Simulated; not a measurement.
# Bands by layer and vacuum level of the (100) face of K2S (18-atom slab), part 3 of 3

Aim: the bands that angle-resolved photoemission would see on the (100) face of K2S (18-atom slab), and the vacuum level.

DFT, PBEsol, plane-wave PAW, default files, scalar-relativistic.

So far, gap on the k-mesh (eV): step 2 (the crystal that the slab is cut from) 2.29.

## 4. Layer-resolved bands, DOS and potential (continued)

Regions along c: top from 24.4 to 30.7 Å, middle from 14.5 to 19.1 Å, bottom from 3.0 to 9.8 Å.

States with weight above 0.08 nearest the zero at (½,0) of the zone, within the window kept, -2.8 to 6.0 eV (levels that the program groups as degenerate share a row):

```
E (eV)  weight, total  weight, top  weight, middle  weight, bottom
 -1.26           1.00         0.00            0.02            0.00
 -1.15           2.00         0.01            1.33            0.01
 -0.78           2.00         0.19            0.49            0.00
 -0.73           1.00         0.00            0.94            0.00
 -0.52           2.00         0.98            0.15            0.00
 -0.36           1.00         0.00            0.35            0.00
 -0.13           2.00         0.94            0.03            0.00
 -0.04           1.00         0.19            0.00            0.00
  0.06           1.00         0.99            0.00            0.00
  0.97           1.00         0.00            0.00            0.91
```

The largest force component on a free atom is 0.017 eV/Å, so the atoms are at rest for these settings too. At the Fermi level the DOS is 21.16 states/eV a cell, and on the broadened curves S 3p holds 89 % of the total there.

## 5. Constant-energy maps

Analysers record intensity over the zone at fixed energy, so the same weights are taken on a square grid of wave vectors.

input.yaml

```yaml
crystal:
  lattice:
    - [5.2262262197, 0.0, 0.0]
    - [-5.2262262197, 5.2262262197, 0.0]
    - [0.0, 0.0, 34.32525]
  atoms:
    - { symbol: S, position: [1.0, 1.0, 0.7777755915] }
    - { symbol: K, position: [0.5, 0.5, 0.7392495167] }
    - { symbol: K, position: [0.5, 1.0, 0.7392495167] }
    - { symbol: S, position: [1.0, 0.5, 0.6822314878] }
    - { symbol: K, position: [0.5, 1.0, 0.6321744934] }
    - { symbol: K, position: [0.5, 0.5, 0.6321744934] }
    - { symbol: S, position: [1.0, 1.0, 0.5762782059] }
    - { symbol: K, position: [0.5, 0.5, 0.5257146928] }
    - { symbol: K, position: [0.5, 1.0, 0.5257146928] }
    - { symbol: S, position: [1.0, 0.5, 0.4697119175] }
    - { symbol: K, position: [0.5, 1.0, 0.419254048] }
    - { symbol: K, position: [0.5, 0.5, 0.419254048] }
    - { symbol: S, position: [1.0, 1.0, 0.365423413] }
    - { symbol: K, position: [0.5, 0.5, 0.311592778] }
    - { symbol: K, position: [0.5, 1.0, 0.311592778] }
    - { symbol: S, position: [1.0, 0.5, 0.257762143] }
    - { symbol: K, position: [0.5, 1.0, 0.203931508] }
    - { symbol: K, position: [0.5, 0.5, 0.203931508] }
kpoints:
  mp_grid: { grid: [8, 8, 1] }
scf:
  occupations: { method: fermi_dirac, width: 0.02 }
  n_extra_bands: 32
hamiltonian:
  xc: pbesol
  pseudopotentials: { kind: paw }
output:
  forces: true
  write_potential: true
  volumetric_format: []
  eigenstates:
    kpoints:
      - [0.1233042, 0.0, 0.0]
      - [0.2328911, -0.109587, 0.0]
      - [0.3424781, -0.219174, 0.0]
      - [0.4520651, -0.3287609, 0.0]
      - [-0.4383479, -0.4383479, 0.0]
      - [-0.3287609, 0.4520651, 0.0]
      # [... 37 more points ...]
      - [0.0, -0.109587, 0.0]
      - [0.0, 0.0, 0.0]
    e_range: [-3.0, 1.5]
    unfold:
      supercell_matrix: [[1, 0, 0], [0, 1, 0], [0, 0, 1]]
      layers:
        axis: 3
        edges: [0.087399, 0.284677, 0.423817, 0.55789, 0.710739, 0.894307]
efield:
  axis: 3
  dipole_correction: true
```

Command:

```sh
$ dft run input.yaml --threads 4 --pin off --max-ram 14336MiB --backend cpu --events-out ev --progress --plain --runs-dir out
```

Wall time 5.2 min (4 threads of Arm Neoverse V1, shared host); peak memory 3.9 GiB.

A(k, E = -0.30 eV), top over kx and ky. Zero: Fermi level; centre [0, 0, 0]; axes [1, 0, 0], [0, 1, 0].

Values in eV⁻¹, 12 rows by 16 columns, each cell a mean:
```
2.63 2.59 2.57 2.21 2.37 2.64 2.60 2.70 2.70 2.60 2.64 2.37 2.21 2.57 2.59 2.63
2.62 2.58 2.21 1.97 2.08 2.43 2.62 2.57 2.57 2.62 2.43 2.08 1.97 2.21 2.58 2.62
2.30 2.12 1.87 1.72 1.79 2.02 2.24 2.32 2.32 2.24 2.02 1.79 1.72 1.87 2.12 2.30
2.49 2.30 1.96 1.81 1.88 2.16 2.43 2.47 2.47 2.43 2.16 1.88 1.81 1.96 2.30 2.49
2.56 2.66 2.40 2.09 2.23 2.58 2.61 2.54 2.54 2.61 2.58 2.23 2.09 2.40 2.66 2.56
2.76 2.49 2.59 2.27 2.41 2.60 2.62 2.90 2.90 2.62 2.60 2.41 2.27 2.59 2.49 2.76
2.76 2.49 2.59 2.27 2.41 2.60 2.62 2.90 2.90 2.62 2.60 2.41 2.27 2.59 2.49 2.76
2.56 2.66 2.40 2.09 2.23 2.58 2.61 2.54 2.54 2.61 2.58 2.23 2.09 2.40 2.66 2.56
2.49 2.30 1.96 1.81 1.88 2.16 2.43 2.47 2.47 2.43 2.16 1.88 1.81 1.96 2.30 2.49
2.30 2.12 1.87 1.72 1.79 2.02 2.24 2.32 2.32 2.24 2.02 1.79 1.72 1.87 2.12 2.30
2.62 2.58 2.21 1.97 2.08 2.43 2.62 2.57 2.57 2.62 2.43 2.08 1.97 2.21 2.58 2.62
2.63 2.59 2.57 2.21 2.37 2.64 2.60 2.70 2.70 2.60 2.64 2.37 2.21 2.57 2.59 2.63
```
Columns: kx (Å⁻¹) from -1.05 to 1.05; rows upwards: ky (Å⁻¹) from -1.05 to 1.05.

A(k, E = -0.80 eV), top over kx and ky. Zero: Fermi level; centre [0, 0, 0]; axes [1, 0, 0], [0, 1, 0].

Ten even steps from '_' (0.50 eV⁻¹) to '@' (1.02 eV⁻¹):
```
__________________________________
____..::::..__________..::::..____
__..==****--..______..--****==..__
__::**@@@@++..______..++@@@@**::__
__::**@@@@++..______..++@@@@**::__
__..--++++--..______..--++++--..__
____........__________........____
__________________________________
__________________________________
__________________________________
____........__________........____
__..--++++--..______..--++++--..__
__::**@@@@++..______..++@@@@**::__
__::**@@@@++..______..++@@@@**::__
__..==****--..______..--****==..__
____..::::..__________..::::..____
__________________________________
```
Columns: kx (Å⁻¹) from -1.05 to 1.05; rows upwards: ky (Å⁻¹) from -1.05 to 1.05.

In the map at -0.30 eV the intensity peaks 0.00 Å⁻¹ from the map's centre (the map runs past the first zone), and 100 % of the points pass 30 % of that peak; the grid step of 0.13 Å⁻¹ is coarse against sharp contours.

## 6. Summary of results

```json
{
 "work function": "6.37 eV (other face 2.70 eV)"
}
```

In words: The Fermi level of the (100) face of K2S (18-atom slab) lies 6.37 eV (other face 2.70 eV) below the vacuum. Only the strongest levels a point were stored, too few to count surface states. At 1486.7 eV the valence spectrum has its highest listed peaks within 13 eV at 0.1 eV (S 3p), 0.5 eV (S 3p), 9.6 eV (S 3s) and 12.4 eV (K 3p). The shell named is the one with most of the intensity, cross sections included, not always the one with most states there. In the main run, from 1486.7 eV towards hard X-rays the K 3s share grows by 21 points, as its cross section falls more slowly with photon energy than those of the shells it gains on. The window's lower edge cuts through the K 3s line, so its counts, centres and shares of the area are artefacts of the cut. The program warns of density or levels in the vacuum in some of these runs, so vacuum levels and energy differences can be a little off.

[Logs are printed without paths, hosts, clocks, repeated set-up lines and the standing remarks that a program may print on its own settings, such as how far it seeks lower states.]

[Hosts, paths, dates, database ids (printed as entryN), source tags and the programs' standing remarks are cut or masked in the printed files.]

[Maps of the electrostatic potential energy from the program leave out the sawtooth potential of an applied field or a dipole correction, so their vacuum need not be flat; work functions include it.]
